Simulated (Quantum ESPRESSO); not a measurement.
# Magnetic state of FeBO3 from several starts, part 3 of 3

A self-consistent run ends on one state, which hangs on the start. Several orders of FeBO3 are started in Quantum ESPRESSO and their energies compared.

Quantum ESPRESSO 7.5; PBEsol; plane waves with GBRV 1.5 PBEsol potentials, no spin-orbit coupling.

So far, absolute magnetization (μB): step 2 (start 1: ferro ++) 9.72; step 3 (run 2 (antiferro +−)) 8.28; step 5 (the lowest state again, with its states saved) 8.28.

### 6. Löwdin moments

Level of this step: PBEsol; plane waves with GBRV 1.5 PBEsol potentials, no spin-orbit coupling, projections on orthogonalised atomic orbitals (Quantum ESPRESSO).

projwfc.x projects the saved states on orthogonalised atomic orbitals of the pseudopotential files.

The log of the run:

```text
[banner, memory and clock lines left out]
Program PROJWFC v.7.5 starts

     [... lines left out ...]
     IMPORTANT: XC functional enforced from input :
     Exchange-correlation= PBESOL
                           (   1   4  10   8   0   0   0)
     Any further DFT definition will be discarded
     Please, verify this is what you really want

     G-vector sticks info

     Check: negative core charge=   -0.000027

     Gaussian broadening (read from input): ngauss,degauss=   0    0.010000

     Calling projwave ....

  Problem Sizes
  natomwfc =           58
  nbnd     =           54
  nkstot   =           80
  npwx     =         2617
  nkb      =          130

     Atomic states used for projection
     (read from pseudopotential files):

     state #   1: atom   1 (Fe1), wfc  1 (l=0 m= 1)
     state #   2: atom   1 (Fe1), wfc  2 (l=1 m= 1)
     state #   3: atom   1 (Fe1), wfc  2 (l=1 m= 2)
     state #   4: atom   1 (Fe1), wfc  2 (l=1 m= 3)
     state #   5: atom   1 (Fe1), wfc  3 (l=2 m= 1)
     state #   6: atom   1 (Fe1), wfc  3 (l=2 m= 2)
     state #   7: atom   1 (Fe1), wfc  3 (l=2 m= 3)
     state #   8: atom   1 (Fe1), wfc  3 (l=2 m= 4)
     state #   9: atom   1 (Fe1), wfc  3 (l=2 m= 5)
     state #  10: atom   1 (Fe1), wfc  4 (l=0 m= 1)
     state #  11: atom   1 (Fe1), wfc  5 (l=1 m= 1)
     state #  12: atom   1 (Fe1), wfc  5 (l=1 m= 2)
     state #  13: atom   1 (Fe1), wfc  5 (l=1 m= 3)
     state #  14: atom   2 (Fe2), wfc  1 (l=0 m= 1)
     state #  15: atom   2 (Fe2), wfc  2 (l=1 m= 1)
     state #  16: atom   2 (Fe2), wfc  2 (l=1 m= 2)
     state #  17: atom   2 (Fe2), wfc  2 (l=1 m= 3)
     state #  18: atom   2 (Fe2), wfc  3 (l=2 m= 1)
     state #  19: atom   2 (Fe2), wfc  3 (l=2 m= 2)
     state #  20: atom   2 (Fe2), wfc  3 (l=2 m= 3)
     state #  21: atom   2 (Fe2), wfc  3 (l=2 m= 4)
     state #  22: atom   2 (Fe2), wfc  3 (l=2 m= 5)
     state #  23: atom   2 (Fe2), wfc  4 (l=0 m= 1)
     state #  24: atom   2 (Fe2), wfc  5 (l=1 m= 1)
     state #  25: atom   2 (Fe2), wfc  5 (l=1 m= 2)
     state #  26: atom   2 (Fe2), wfc  5 (l=1 m= 3)
     state #  27: atom   3 (B  ), wfc  1 (l=0 m= 1)
     state #  28: atom   3 (B  ), wfc  2 (l=1 m= 1)
     state #  29: atom   3 (B  ), wfc  2 (l=1 m= 2)
     state #  30: atom   3 (B  ), wfc  2 (l=1 m= 3)
     state #  31: atom   4 (B  ), wfc  1 (l=0 m= 1)
     state #  32: atom   4 (B  ), wfc  2 (l=1 m= 1)
     state #  33: atom   4 (B  ), wfc  2 (l=1 m= 2)
     state #  34: atom   4 (B  ), wfc  2 (l=1 m= 3)
     state #  35: atom   5 (O  ), wfc  1 (l=0 m= 1)
     state #  36: atom   5 (O  ), wfc  2 (l=1 m= 1)
     state #  37: atom   5 (O  ), wfc  2 (l=1 m= 2)
     state #  38: atom   5 (O  ), wfc  2 (l=1 m= 3)
     state #  39: atom   6 (O  ), wfc  1 (l=0 m= 1)
     state #  40: atom   6 (O  ), wfc  2 (l=1 m= 1)
     state #  41: atom   6 (O  ), wfc  2 (l=1 m= 2)
     state #  42: atom   6 (O  ), wfc  2 (l=1 m= 3)
     state #  43: atom   7 (O  ), wfc  1 (l=0 m= 1)
     state #  44: atom   7 (O  ), wfc  2 (l=1 m= 1)
     state #  45: atom   7 (O  ), wfc  2 (l=1 m= 2)
     state #  46: atom   7 (O  ), wfc  2 (l=1 m= 3)
     state #  47: atom   8 (O  ), wfc  1 (l=0 m= 1)
     state #  48: atom   8 (O  ), wfc  2 (l=1 m= 1)
     state #  49: atom   8 (O  ), wfc  2 (l=1 m= 2)
     state #  50: atom   8 (O  ), wfc  2 (l=1 m= 3)
     state #  51: atom   9 (O  ), wfc  1 (l=0 m= 1)
     state #  52: atom   9 (O  ), wfc  2 (l=1 m= 1)
     state #  53: atom   9 (O  ), wfc  2 (l=1 m= 2)
     state #  54: atom   9 (O  ), wfc  2 (l=1 m= 3)
     state #  55: atom  10 (O  ), wfc  1 (l=0 m= 1)
     state #  56: atom  10 (O  ), wfc  2 (l=1 m= 1)
     state #  57: atom  10 (O  ), wfc  2 (l=1 m= 2)
     state #  58: atom  10 (O  ), wfc  2 (l=1 m= 3)

 [... projections of the bands left out ...]

Lowdin Charges:

     Atom #   1: total charge =  15.3067, s =  2.4273, p =  7.0404, d =  5.8391,
                 spin up      =   9.6614, s =  1.2228,
[...]
spin up      =   1.2026, p =  0.9149, pz=  0.2621, px=  0.3264, py=  0.3264,
                 spin up      =   1.2026, d =  0.0000, dz2=  0.0000, dxz=  0.0000, dyz=  0.0000, dx2-y2=  0.0000, dxy=  0.0000,
                 spin down    =   1.2026, s =  0.2877,
                 spin down    =   1.2026, p =  0.9149, pz=  0.2621, px=  0.3264, py=  0.3264,
                 spin down    =   1.2026, d =  0.0000, dz2=  0.0000, dxz=  0.0000, dyz=  0.0000, dx2-y2=  0.0000, dxy=  0.0000,
                 polarization =  -0.0000, s = -0.0000, p = -0.0000, d =  0.0000,
     Atom #   5: total charge =   6.3829, s =  1.5619, p =  4.8210, d =  0.0000,
                 spin up      =   3.1914, s =  0.7809,
                 spin up      =   3.1914, p =  2.4105, pz=  0.8098, px=  0.7712, py=  0.8295,
                 spin up      =   3.1914, d =  0.0000, dz2=  0.0000, dxz=  0.0000, dyz=  0.0000, dx2-y2=  0.0000, dxy=  0.0000,
                 spin down    =   3.1914, s =  0.7809,
                 spin down    =   3.1914, p =  2.4105, pz=  0.8098, px=  0.7712, py=  0.8295,
                 spin down    =   3.1914, d =  0.0000, dz2=  0.0000, dxz=  0.0000, dyz=  0.0000, dx2-y2=  0.0000, dxy=  0.0000,
                 polarization =   0.0000, s =  0.0000, p =  0.0000, d =  0.0000,
     Atom #   6: total charge =   6.3829, s =  1.5619, p =  4.8210, d =  0.0000,
                 spin up      =   3.1914, s =  0.7809,
                 spin up      =   3.1914, p =  2.4105, pz=  0.8098, px=  0.8228, py=  0.7779,
                 spin up      =   3.1914, d =  0.0000, dz2=  0.0000, dxz=  0.0000, dyz=  0.0000, dx2-y2=  0.0000, dxy=  0.0000,
                 spin down    =   3.1914, s =  0.7809,
                 spin down    =   3.1914, p =  2.4105, pz=  0.8098, px=  0.8071, py=  0.7936,
                 spin down    =   3.1914, d =  0.0000, dz2=  0.0000, dxz=  0.0000, dyz=  0.0000, dx2-y2=  0.0000, dxy=  0.0000,
                 polarization =   0.0000, s =  0.0000, p =  0.0000, d =  0.0000,
     Atom #   7: total charge =   6.3829, s =  1.5619, p =  4.8210, d =  0.0000,
                 spin up      =   3.1914, s =  0.7809,
                 spin up      =   3.1914, p =  2.4105, pz=  0.8098, px=  0.8071, py=  0.7936,
                 spin up      =   3.1914, d =  0.0000, dz2=  0.0000, dxz=  0.0000, dyz=  0.0000, dx2-y2=  0.0000, dxy=  0.0000,
                 spin down    =   3.1914, s =  0.7809,
                 spin down    =   3.1914, p =  2.4105, pz=  0.8098, px=  0.8228, py=  0.7779,
                 spin down    =   3.1914, d =  0.0000, dz2=  0.0000, dxz=  0.0000, dyz=  0.0000, dx2-y2=  0.0000, dxy=  0.0000,
                 polarization =   0.0000, s =  0.0000, p =  0.0000, d =  0.0000,
     Atom #   8: total charge =   6.3829, s =  1.5619, p =  4.8210, d =  0.0000,
                 spin up      =   3.1914, s =  0.7809,
                 spin up      =   3.1914, p =  2.4105, pz=  0.8098, px=  0.7712, py=  0.8295,
                 spin up      =   3.1914, d =  0.0000, dz2=  0.0000, dxz=  0.0000, dyz=  0.0000, dx2-y2=  0.0000, dxy=  0.0000,
                 spin down    =   3.1914, s =  0.7809,
                 spin down    =   3.1914, p =  2.4105, pz=  0.8098, px=  0.7712, py=  0.8295,
                 spin down    =   3.1914, d =  0.0000, dz2=  0.0000, dxz=  0.0000, dyz=  0.0000, dx2-y2=  0.0000, dxy=  0.0000,
                 polarization =   0.0000, s =  0.0000, p =  0.0000, d =  0.0000,
     Atom #   9: total charge =   6.3829, s =  1.5619, p =  4.8210, d =  0.0000,
                 spin up      =   3.1914, s =  0.7809,
                 spin up      =   3.1914, p =  2.4105, pz=  0.8098, px=  0.8228, py=  0.7779,
                 spin up      =   3.1914, d =  0.0000, dz2=  0.0000, dxz=  0.0000, dyz=  0.0000, dx2-y2=  0.0000, dxy=  0.0000,
                 spin down    =   3.1914, s =  0.7809,
                 spin down    =   3.1914, p =  2.4105, pz=  0.8098, px=  0.8071, py=  0.7936,
                 spin down    =   3.1914, d =  0.0000, dz2=  0.0000, dxz=  0.0000, dyz=  0.0000, dx2-y2=  0.0000, dxy=  0.0000,
                 polarization =   0.0000, s =  0.0000, p =  0.0000, d =  0.0000,
     Atom #  10: total charge =   6.3829, s =  1.5619, p =  4.8210, d =  0.0000,
                 spin up      =   3.1914, s =  0.7809,
                 spin up      =   3.1914, p =  2.4105, pz=  0.8098, px=  0.8071, py=  0.7936,
                 spin up      =   3.1914, d =  0.0000, dz2=  0.0000, dxz=  0.0000, dyz=  0.0000, dx2-y2=  0.0000, dxy=  0.0000,
                 spin down    =   3.1914, s =  0.7809,
                 spin down    =   3.1914, p =  2.4105, pz=  0.8098, px=  0.8228, py=  0.7779,
                 spin down    =   3.1914, d =  0.0000, dz2=  0.0000, dxz=  0.0000, dyz=  0.0000, dx2-y2=  0.0000, dxy=  0.0000,
                 polarization =   0.0000, s =  0.0000, p =  0.0000, d =  0.0000,
     Spilling Parameter:   0.0038
```

Elapsed: 3.2 s, on 4 MPI ranks of AMD EPYC 9R14 (Zen 4), shared host; peak memory 0.42 GiB; 13 s of CPU time.

| atom | moment in the sphere (μB) | Löwdin moment (μB) | Löwdin charge (e) |
| --- | --- | --- | --- |
| Fe1 | 3.701 | 4.016 | 15.307 |
| Fe2 | -3.701 | -4.016 | 15.307 |
| B3 | 0.000 | 0.000 | 2.405 |
| B4 | 0.000 | 0.000 | 2.405 |
| O5 | 0.000 | 0.000 | 6.383 |
| O6 | 0.000 | 0.000 | 6.383 |
| O7 | 0.000 | 0.000 | 6.383 |
| O8 | 0.000 | 0.000 | 6.383 |
| O9 | 0.000 | 0.000 | 6.383 |
| O10 | 0.000 | 0.000 | 6.383 |

### 7. Outcome

| Item | Value |
| --- | --- |
| lowest state found | antiferromagnetic (from antiferro +-) |
| largest site moment | 3.70 μB |
| next state with moments | ferromagnetic, 275 meV a seeded atom higher |

The largest moment reads 3.70 μB in the sphere and 4.02 μB by Löwdin projection; a site moment hangs on how space is shared out. Only these 2 starts were compared; other wavevectors, canted and longer-period orders were not. No Hubbard term acts here. In such compounds local and semilocal functionals without one often delocalise the d electrons, and can shrink or lose moments and miss the size, sign and order of the couplings.

[Logs and program files are shortened in this print: banners, set-up blocks, solver, clock and traceback lines can be left out without a mark of their own.]

[Logs are printed without paths, hosts, clocks, repeated set-up lines and the standing remarks that a program may print on its own settings, such as how far it seeks lower states.]

[Hosts, paths, dates, database ids (printed as entryN), source tags and the programs' standing remarks are cut or masked in the printed files.]

[Where a cell is said to come from a database of computed structures, the database is the Materials Project.]
